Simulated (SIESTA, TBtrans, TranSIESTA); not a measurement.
## point contact of two Cu(111) tips, apexes (Cu and Cu) 2.92 Å apart as built, 3 x 3 cell (relaxed at zero bias, lead layers held): electron transport

The experiment to be met: in break junctions of the monovalent metals, Cu among them, the last plateau before tunnelling lies close to 1 G0 and is taken as a one-atom contact (Quantum properties of atomic-sized conductors (review, 2002), arXiv cond-mat/0208239). Which level of theory is enough for the transmission of point contact of two Cu(111) tips, apexes (Cu and Cu) 2.92 Å apart as built, 3 x 3 cell (relaxed at zero bias, lead layers held)? The current runs along the third cell vector; the first and last atoms are layers of the leads.

Main program and level: SIESTA 5.4.2, TBtrans 5.4.2 and TranSIESTA 5.4.2; PBE, numerical atomic orbitals (SZP), PseudoDojo norm-conserving files converted to PSML; other levels are named step by step, in the first sound run; inputs show where later runs differ.

Most raw output is cut from this account.

In doubt: a PseudoDojo file used here is known to give poor structures and forces, which bears on pressures, cells, forces and phonons.

**1. Starting point**

The cell holds 71 atoms: 71 Cu. Its edges and angles: a = 7.722 Å, b = 7.722 Å, c = 23.725 Å, α = 90.0°, β = 90.0°, γ = 60.0°. Regions: left electrode layer, 27 atoms (27 Cu); scattering region, 17 atoms (17 Cu); right electrode layer, 27 atoms (27 Cu). The structure's axis is c.

**2. Relaxation with the leads held**

The cell was put together by a script, and a conductance hangs on how the channel binds, so the channel relaxes first, in a cell of fixed length. The input lists the atoms that are held; the electrode layers are among them, since they must match the electrode run.

RELAX.fdf

```
SystemLabel RELAX
NumberOfAtoms 71
NumberOfSpecies 1
%block ChemicalSpeciesLabel
  1 29 Cu
%endblock ChemicalSpeciesLabel
LatticeConstant 1.0 Ang
%block LatticeVectors
  7.721606 0.000000 0.000000
  3.860803 6.687107 0.000000
  0.000000 0.000000 23.725394
%endblock LatticeVectors
AtomicCoordinatesFormat Ang
%block AtomicCoordinatesAndAtomicSpecies
  0.000000 0.000000 1.050777 1
  1.286934 2.229036 1.050777 1
  2.573869 4.458071 1.050777 1
  2.573869 0.000000 1.050777 1
  3.860803 2.229036 1.050777 1
  5.147737 4.458071 1.050777 1
  5.147737 0.000000 1.050777 1
  6.434672 2.229036 1.050777 1
  7.721606 4.458071 1.050777 1
  1.286934 0.743012 3.152332 1
  2.573869 2.972048 3.152332 1
  3.860803 5.201083 3.152332 1
  3.860803 0.743012 3.152332 1
  5.147737 2.972048 3.152332 1
  6.434672 5.201083 3.152332 1
  6.434672 0.743012 3.152332 1
  7.721606 2.972048 3.152332 1
  9.008540 5.201083 3.152332 1
  2.573869 1.486024 5.253887 1
  3.860803 3.715059 5.253887 1
  5.147737 5.944095 5.253887 1
  5.147737 1.486024 5.253887 1
  6.434672 3.715059 5.253887 1
  7.721606 5.944095 5.253887 1
  7.721606 1.486024 5.253887 1
  9.008540 3.715059 5.253887 1
  10.295475 5.944095 5.253887 1
  5.147737 4.458071 7.355442 1
  3.860803 2.229036 7.355442 1
  6.434672 2.229036 7.355442 1
  5.147737 2.972048 9.351920 1
  5.147737 2.972048 12.271920 1
  5.147737 4.458071 14.268397 1
  3.860803 2.229036 14.268397 1
  6.434672 2.229036 14.268397 1
  2.573869 1.486024 16.369952 1
  3.860803 3.715059 16.369952 1
  5.147737 5.944095 16.369952 1
  5.147737 1.486024 16.369952 1
  6.434672 3.715059 16.369952 1
  7.721606 5.944095 16.369952 1
  7.721606 1.486024 16.369952 1
  9.008540 3.715059 16.369952 1
  10.295475 5.944095 16.369952 1
  0.000000 0.000000 18.471507 1
  1.286934 2.229036 18.471507 1
  2.573869 4.458071 18.471507 1
  2.573869 0.000000 18.471507 1
  3.860803 2.229036 18.471507 1
  5.147737 4.458071 18.471507 1
  5.147737 0.000000 18.471507 1
  6.434672 2.229036 18.471507 1
  7.721606 4.458071 18.471507 1
  1.286934 0.743012 20.573062 1
  2.573869 2.972048 20.573062 1
  3.860803 5.201083 20.573062 1
  3.860803 0.743012 20.573062 1
  5.147737 2.972048 20.573062 1
  6.434672 5.201083 20.573062 1
  6.434672 0.743012 20.573062 1
  7.721606 2.972048 20.573062 1
  9.008540 5.201083 20.573062 1
  2.573869 1.486024 22.674617 1
  3.860803 3.715059 22.674617 1
  5.147737 5.944095 22.674617 1
  5.147737 1.486024 22.674617 1
  6.434672 3.715059 22.674617 1
  7.721606 5.944095 22.674617 1
  7.721606 1.486024 22.674617 1
  9.008540 3.715059 22.674617 1
  10.295475 5.944095 22.674617 1
%endblock AtomicCoordinatesAndAtomicSpecies
XC.Functional GGA
XC.Authors PBE
PAO.BasisSize SZP
PAO.EnergyShift 0.01 Ry
PAO.SplitNorm 0.15
Mesh.Cutoff 300 Ry
ElectronicTemperature 800 K
Spin non-polarized
MaxSCFIterations 100
SCF.MustConverge false
SCF.DM.Tolerance 0.0002
SCF.H.Tolerance 0.002 eV
SCF.Mixer.Method Pulay
SCF.Mixer.Weight 0.05
SCF.Mixer.History 10
WriteMullikenPop 1
%block kgrid.MonkhorstPack
  4 0 0 0.0
  0 4 0 0.0
  0 0 2 0.0
%endblock kgrid.MonkhorstPack
MD.TypeOfRun Broyden
MD.Steps 30
MD.MaxForceTol 0.05 eV/Ang
MD.MaxDispl 0.15 Ang
Geometry.Must.Converge false
WriteForces true
WriteMDXmol true
%block Geometry.Constraints
  atom [1 -- 27]
  atom [36 -- 71]
%endblock Geometry.Constraints
```

Launch:

```sh
> OMP_NUM_THREADS=1 mpirun -n 8 siesta RELAX.fdf > relax.out
```

Run time: 2.9 h. Hardware: 8 MPI ranks of Arm Neoverse N1, shared host; peak memory 1.9 GiB.

The steps of the relaxation:

```
step  energy less that of the first step (eV)
   1                                   0.0000
   3                                  -0.6251
   6                                  10.5734
   8                                  -0.7425
  10                                   0.1103
  13                                   1.6126
  15                                  -0.6122
  17                                  -0.4976
  20                                  -0.8950
  22                                  -0.9368
```

The atoms that moved most (Å):

```
atom      dx      dy      dz  length
Cu31   0.000   0.000  -0.296   0.296
Cu32   0.000   0.000   0.281   0.281
Cu28   0.000  -0.054  -0.205   0.212
Cu30  -0.047   0.027  -0.205   0.212
Cu29   0.047   0.027  -0.205   0.212
Cu33   0.000  -0.058   0.200   0.208
Cu35  -0.050   0.029   0.200   0.208
Cu34   0.050   0.029   0.200   0.208
```

Numbers from this step:

```
free energy                            : -366199.3067 eV
Fermi energy                           : -1.865 eV
orbitals                               : 923
largest force component on a free atom : 0.02807 eV/Å
geometry steps                         : 23
```

The path lists 10 of the run's 23 geometries, picked evenly, with step numbers rebuilt afterwards that can be off by one. From the first geometry to the last the energy changes by -0.940 eV.

**3. The electrode**

This step: PBE, numerical atomic orbitals (SZP), PseudoDojo norm-conserving files converted to PSML; periodic bulk run (SIESTA 5.4.2).

System of this step: principal layer of the lead. The cell holds 27 atoms: 27 Cu. Cell: a = 7.722 Å, b = 7.722 Å, c = 6.305 Å, α = 90.0°, β = 90.0°, γ = 60.0°. The structure's axis is c.

The half-infinite leads enter through self-energies, which come from the Hamiltonian of one bulk principal layer. This run also gives the lead's Fermi level, to which the junction is matched.

ELEC.fdf

```
SystemLabel ELEC
NumberOfAtoms 27
NumberOfSpecies 1
%block ChemicalSpeciesLabel
  1 29 Cu
%endblock ChemicalSpeciesLabel
LatticeConstant 1.0 Ang
%block LatticeVectors
  7.721606 0.000000 0.000000
  3.860803 6.687107 0.000000
  0.000000 0.000000 6.304665
%endblock LatticeVectors
AtomicCoordinatesFormat Ang
%block AtomicCoordinatesAndAtomicSpecies
  0.000000 0.000000 1.050777 1
  1.286934 2.229036 1.050777 1
  2.573869 4.458071 1.050777 1
  2.573869 0.000000 1.050777 1
  3.860803 2.229036 1.050777 1
  5.147737 4.458071 1.050777 1
  5.147737 0.000000 1.050777 1
  6.434672 2.229036 1.050777 1
  7.721606 4.458071 1.050777 1
  1.286934 0.743012 3.152332 1
  2.573869 2.972048 3.152332 1
  3.860803 5.201083 3.152332 1
  3.860803 0.743012 3.152332 1
  5.147737 2.972048 3.152332 1
  6.434672 5.201083 3.152332 1
  6.434672 0.743012 3.152332 1
  7.721606 2.972048 3.152332 1
  9.008540 5.201083 3.152332 1
  2.573869 1.486024 5.253887 1
  3.860803 3.715059 5.253887 1
  5.147737 5.944095 5.253887 1
  5.147737 1.486024 5.253887 1
  6.434672 3.715059 5.253887 1
  7.721606 5.944095 5.253887 1
  7.721606 1.486024 5.253887 1
  9.008540 3.715059 5.253887 1
  10.295475 5.944095 5.253887 1
%endblock AtomicCoordinatesAndAtomicSpecies
XC.Functional GGA
XC.Authors PBE
PAO.BasisSize SZP
PAO.EnergyShift 0.01 Ry
PAO.SplitNorm 0.15
Mesh.Cutoff 300 Ry
ElectronicTemperature 300 K
Spin non-polarized
MaxSCFIterations 200
SCF.MustConverge true
SCF.DM.Tolerance 0.0001
SCF.H.Tolerance 0.001 eV
SCF.Mixer.Method Pulay
SCF.Mixer.Weight 0.05
SCF.Mixer.History 10
WriteMullikenPop 1
%block kgrid.MonkhorstPack
  4 0 0 0.0
  0 4 0 0.0
  0 0 16 0.0
%endblock kgrid.MonkhorstPack
Diag.ParallelOverK true
TS.HS.Save true
TS.DE.Save true
```

Launch:

```sh
> OMP_NUM_THREADS=1 mpirun -n 8 siesta ELEC.fdf > periodic.lead.out
```

Run time: 1.9 min. Hardware: 8 MPI ranks; peak memory 1.6 GiB.

This step gave:

```yaml
free_energy: -139266.6759 eV
fermi_energy: -1.164 eV
orbitals: 351
largest_coupling_past_the_next_principal_layer: 0 eV
```

SIESTA lists orbital radii in bohr. The longest on the lead's atoms, 6.29 bohr, is 3.33 Å, so two such orbitals overlap up to 6.66 Å; the nearest atoms of layers two apart are 8.54 Å apart. The projectors of the pseudopotentials let the Hamiltonian reach a little farther than the overlap.

The open system couples each principal layer to its neighbours alone. The stored Hamiltonian has no element past the next layer.

**4. The junction at zero bias, case PBE, SZP, periodic**

This step: PBE, numerical atomic orbitals (SZP), PseudoDojo norm-conserving files converted to PSML; periodic run of the junction (SIESTA 5.4.2).

System of this step: point contact of two Cu(111) tips, apexes (Cu and Cu) 2.92 Å apart as built, 3 x 3 cell as built, then relaxed. The cell holds 71 atoms: 71 Cu. Its edges and angles: a = 7.722 Å, b = 7.722 Å, c = 23.725 Å, α = 90.0°, β = 90.0°, γ = 60.0°. Regions: left electrode layer, 27 atoms (27 Cu); scattering region, 17 atoms (17 Cu); right electrode layer, 27 atoms (27 Cu). The structure's axis is c.

The junction runs as a periodic cell, and its Hamiltonian is saved for the transmission.

DEV.fdf

```
SystemLabel DEV
NumberOfAtoms 71
NumberOfSpecies 1
%block ChemicalSpeciesLabel
  1 29 Cu
%endblock ChemicalSpeciesLabel
LatticeConstant 1.0 Ang
%block LatticeVectors
  7.721606 0.000000 0.000000
  3.860803 6.687107 0.000000
  0.000000 0.000000 23.725394
%endblock LatticeVectors
AtomicCoordinatesFormat Ang
%block AtomicCoordinatesAndAtomicSpecies
  0.000000 0.000000 1.050777 1
  1.286934 2.229036 1.050777 1
  2.573869 4.458071 1.050777 1
  2.573869 0.000000 1.050777 1
  3.860803 2.229036 1.050777 1
  5.147737 4.458071 1.050777 1
  5.147737 0.000000 1.050777 1
  6.434672 2.229036 1.050777 1
  7.721606 4.458071 1.050777 1
  1.286934 0.743012 3.152332 1
  2.573869 2.972048 3.152332 1
  3.860803 5.201083 3.152332 1
  3.860803 0.743012 3.152332 1
  5.147737 2.972048 3.152332 1
  6.434672 5.201083 3.152332 1
  6.434672 0.743012 3.152332 1
  7.721606 2.972048 3.152332 1
  9.008540 5.201083 3.152332 1
  2.573869 1.486024 5.253887 1
  3.860803 3.715059 5.253887 1
  5.147737 5.944095 5.253887 1
  5.147737 1.486024 5.253887 1
  6.434672 3.715059 5.253887 1
  7.721606 5.944095 5.253887 1
  7.721606 1.486024 5.253887 1
  9.008540 3.715059 5.253887 1
  10.295475 5.944095 5.253887 1
  5.147659 4.404058 7.149948 1
  3.907466 2.255967 7.149956 1
  6.387863 2.255966 7.149950 1
  5.147740 2.972048 9.056282 1
  5.147710 2.972035 12.553180 1
  5.147483 4.399939 14.468432 1
  3.910581 2.257778 14.467975 1
  6.384196 2.257880 14.468431 1
  2.573869 1.486024 16.369952 1
  3.860803 3.715059 16.369952 1
  5.147737 5.944095 16.369952 1
  5.147737 1.486024 16.369952 1
  6.434672 3.715059 16.369952 1
  7.721606 5.944095 16.369952 1
  7.721606 1.486024 16.369952 1
  9.008540 3.715059 16.369952 1
  10.295475 5.944095 16.369952 1
  0.000000 0.000000 18.471507 1
  1.286934 2.229036 18.471507 1
  2.573869 4.458071 18.471507 1
  2.573869 0.000000 18.471507 1
  3.860803 2.229036 18.471507 1
  5.147737 4.458071 18.471507 1
  5.147737 0.000000 18.471507 1
  6.434672 2.229036 18.471507 1
  7.721606 4.458071 18.471507 1
  1.286934 0.743012 20.573062 1
  2.573869 2.972048 20.573062 1
  3.860803 5.201083 20.573062 1
  3.860803 0.743012 20.573062 1
  5.147737 2.972048 20.573062 1
  6.434672 5.201083 20.573062 1
  6.434672 0.743012 20.573062 1
  7.721606 2.972048 20.573062 1
  9.008540 5.201083 20.573062 1
  2.573869 1.486024 22.674617 1
  3.860803 3.715059 22.674617 1
  5.147737 5.944095 22.674617 1
  5.147737 1.486024 22.674617 1
  6.434672 3.715059 22.674617 1
  7.721606 5.944095 22.674617 1
  7.721606 1.486024 22.674617 1
  9.008540 3.715059 22.674617 1
  10.295475 5.944095 22.674617 1
%endblock AtomicCoordinatesAndAtomicSpecies
XC.Functional GGA
XC.Authors PBE
PAO.BasisSize SZP
PAO.EnergyShift 0.01 Ry
PAO.SplitNorm 0.15
Mesh.Cutoff 300 Ry
ElectronicTemperature 300 K
Spin non-polarized
MaxSCFIterations 200
SCF.MustConverge true
SCF.DM.Tolerance 0.0001
SCF.H.Tolerance 0.001 eV
SCF.Mixer.Method Pulay
SCF.Mixer.Weight 0.05
SCF.Mixer.History 10
WriteMullikenPop 1
%block kgrid.MonkhorstPack
  4 0 0 0.0
  0 4 0 0.0
  0 0 2 0.0
%endblock kgrid.MonkhorstPack
%block TS.Elecs
  Left
  Right
%endblock TS.Elecs
%block TS.Elec.Left
  HS ELEC.TSHS
  chemical-potential Left
  semi-inf-direction -A3
  electrode-position 1
  bulk false
  Eta 0.0001 eV
  Out-of-core true
  tbt.Out-of-core false
%endblock TS.Elec.Left
%block TS.Elec.Right
  HS ELEC.TSHS
  chemical-potential Right
  semi-inf-direction +A3
  electrode-position end -1
  bulk false
  Eta 0.0001 eV
  Out-of-core true
  tbt.Out-of-core false
%endblock TS.Elec.Right
%block TS.ChemPots
  Left
  Right
%endblock TS.ChemPots
%block TS.ChemPot.Left
  mu V/2
  contour.eq
    begin
      C-Left
      T-Left
    end
%endblock TS.ChemPot.Left
%block TS.Contour.C-Left
  part circle
  from -130.0 eV + V/2 to -10 kT + V/2
  points 40
  method g-legendre
%endblock TS.Contour.C-Left
%block TS.Contour.T-Left
  part tail
  from prev to inf
  points 10
  method g-fermi
%endblock TS.Contour.T-Left
%block TS.ChemPot.Right
  mu -V/2
  contour.eq
    begin
      C-Right
      T-Right
    end
%endblock TS.ChemPot.Right
%block TS.Contour.C-Right
  part circle
  from -130.0 eV - V/2 to -10 kT - V/2
  points 40
  method g-legendre
%endblock TS.Contour.C-Right
%block TS.Contour.T-Right
  part tail
  from prev to inf
  points 10
  method g-fermi
%endblock TS.Contour.T-Right
TS.Elecs.Neglect.Principal true
TS.Contours.Eq.Pole 2.5 eV
%block TS.Contours.nEq
  neq
%endblock TS.Contours.nEq
%block TS.Contour.nEq.neq
  part line
  from -|V|/2 - 5 kT to |V|/2 + 5 kT
  delta 0.02 eV
  method mid-rule
%endblock TS.Contour.nEq.neq
SaveElectrostaticPotential true
DM.UseSaveDM true
SolutionMethod diagon
TS.HS.Save true
```

Launch:

```sh
> OMP_NUM_THREADS=1 mpirun -n 8 siesta DEV.fdf > periodic.scf0.out
```

Run time: 14 min. Hardware: 8 MPI ranks; peak memory 1.8 GiB.

This step gave:

```yaml
free_energy: -366199.1578 eV
fermi_energy: -1.877 eV
orbitals: 923
```

This run is periodic; the leads' self-energies come in only at the next step. The largest force on an atom between the electrode layers is 0.86 eV/Å; atoms there that the relaxation held count too.

**5. T(E) at 0 V, case PBE, SZP, periodic**

This step: PBE, numerical atomic orbitals (SZP), PseudoDojo norm-conserving files converted to PSML; Hamiltonian of the periodic cell between leads' self-energies (TBtrans 5.4.2).

T(E) comes from the Green function of the saved Hamiltonian with both leads attached, energy by energy.

TBT.fdf

```
TS.Voltage 0 eV
TBT.HS DEV.TSHS
%block TBT.k
  4 0 0 0.0
  0 4 0 0.0
  0 0 1 0.0
%endblock TBT.k
%block TBT.Contour.line
  from -1.02 eV to 1.02 eV
  delta 0.04 eV
  method mid-rule
%endblock TBT.Contour.line
TBT.T.Bulk true
TBT.DOS.Gf true
TBT.T.Eig 5
TBT.Elecs.Eta 0.0001 eV
%include DEV.fdf
```

Launch:

```sh
> OMP_NUM_THREADS=1 mpirun -n 8 tbtrans TBT.fdf > periodic.tbt0.out
```

The job ended after 8.3 min (8 MPI ranks; peak memory 0.81 GiB).

This step gave:

```yaml
transmission_at_the_fermi_level: 0.6908
open_channels_of_the_lead: 7.310
conductance: 0.6516 G₀
```

One spin. The transmission by energy, zero at the Fermi level:

```
energy (eV)  transmission
     -1.000         0.272
     -0.960         0.278
     -0.880         0.294
     -0.840         0.302
     -0.800         0.307
     -0.720         0.347
     -0.680         0.388
     -0.640         0.362
     -0.560         0.383
     -0.520         0.418
     -0.440         0.466
     -0.400         0.469
     -0.360         0.483
     -0.280         0.529
     -0.240         0.560
     -0.200         0.593
     -0.120         0.660
     -0.080         0.695
     -0.040         0.727
      0.000         0.691
      0.040         0.563
      0.080         0.518
      0.120         0.503
      0.200         0.504
      0.240         0.509
      0.280         0.516
      0.360         0.533
      0.400         0.542
      0.440         0.552
      0.520         0.573
      0.560         0.583
      0.640         0.604
      0.680         0.615
      0.720         0.625
      0.800         0.645
      0.840         0.653
      0.880         0.658
      0.960         0.610
      1.000         0.610
```

At the mean Fermi level; k in fractions of b1, b2. Transmission by k:

```
   k1         k2  weight       t
-0.25  -2.85e-17   0.125  0.8793
    0          0  0.0625  0.1365
  0.5   5.70e-17  0.0625  0.6416
-0.25       0.25   0.125  0.6193
    0       0.25   0.125  0.8793
 0.25       0.25   0.125  0.8792
  0.5       0.25   0.125  0.6193
-0.25        0.5   0.125  0.6193
    0        0.5  0.0625  0.6416
  0.5        0.5  0.0625  0.6417
```

One spin. Table of open channels of the lead by energy, zero at the Fermi level:

```
energy (eV)  open channels of the lead
     -1.000                       5.69
     -0.920                       5.69
     -0.880                       5.69
     -0.800                       5.69
     -0.720                       5.81
     -0.640                       5.81
     -0.600                       5.81
     -0.520                       5.82
     -0.440                       6.56
     -0.360                       6.56
     -0.320                       7.30
     -0.240                       7.68
     -0.160                       7.68
     -0.120                       7.68
     -0.040                       7.68
      0.000                       7.31
      0.040                       7.31
      0.120                       7.31
      0.160                       7.31
      0.240                       7.31
      0.320                       7.31
      0.360                       7.31
      0.440                       7.31
      0.520                       7.31
      0.600                       7.31
      0.640                       7.31
      0.720                       7.31
      0.800                       7.31
      0.880                       7.31
      0.920                       7.31
      1.000                       7.31
```

The eigenchannel transmission by energy, zero at the Fermi level:

```
energy (eV)  channel 1  channel 2  channel 3
     -1.000      0.271     9.5e-4     4.8e-4
     -0.920      0.284     7.7e-4     4.0e-4
     -0.800      0.306     7.0e-4     3.8e-4
     -0.720      0.346     7.3e-4     4.0e-4
     -0.600      0.364     7.9e-4     4.5e-4
     -0.520      0.416     8.5e-4     4.9e-4
     -0.440      0.465     9.8e-4     5.8e-4
     -0.320      0.502    0.00119     7.1e-4
     -0.240      0.558    0.00134     8.3e-4
     -0.160      0.623    0.00153    0.00100
     -0.040      0.724    0.00178    0.00132
      0.000      0.688    0.00172    0.00102
      0.040      0.560    0.00186    0.00103
      0.160      0.497    0.00233    0.00133
      0.240      0.505    0.00270    0.00162
      0.320      0.519    0.00310    0.00197
      0.440      0.546    0.00386    0.00254
      0.520      0.565    0.00455    0.00289
      0.600      0.585    0.00541    0.00319
      0.720      0.615    0.00698    0.00359
      0.800      0.633    0.00823    0.00373
      0.920      0.607     0.0105    0.00309
      1.000      0.594     0.0123    0.00362
```

The conductance is 0.652 G0. At the Fermi level one eigenchannel carries it, with T = 0.69 (means over the transverse mesh). By hand: With G0 = 2e²/h = 77.48 µS, G = 0.652 × 77.48 µS = 50.5 µS, a resistance of 19.8 kΩ a cell.

**6. Self-consistent junction, 0 V, case basis SZ**

This step: PBE, numerical atomic orbitals (SZ), PseudoDojo norm-conserving files converted to PSML; periodic run of the junction (SIESTA 5.4.2).

Changed here: basis SZ. A smaller basis is cheaper as a rule and a larger one more complete; the conductance shows what that is worth. The electrode was run again at this level first.

Edit DEV.fdf of step 4 so:

```diff
@@ -88,3 +88,3 @@
 XC.Authors PBE
-PAO.BasisSize SZP
+PAO.BasisSize SZ
 PAO.EnergyShift 0.01 Ry
```

Launch:

```sh
> OMP_NUM_THREADS=1 mpirun -n 8 siesta DEV.fdf > sz.scf0.out
```

The job ended after 4.8 min (8 MPI ranks; peak memory 1.5 GiB).

[end of part 1 of 2]

[Logs are printed without paths, hosts, clocks, repeated set-up lines and the standing remarks that a program may print on its own settings, such as how far it seeks lower states.]

[Hosts, paths, dates, database ids (printed as entryN), source tags and the programs' standing remarks are cut or masked in the printed files.]
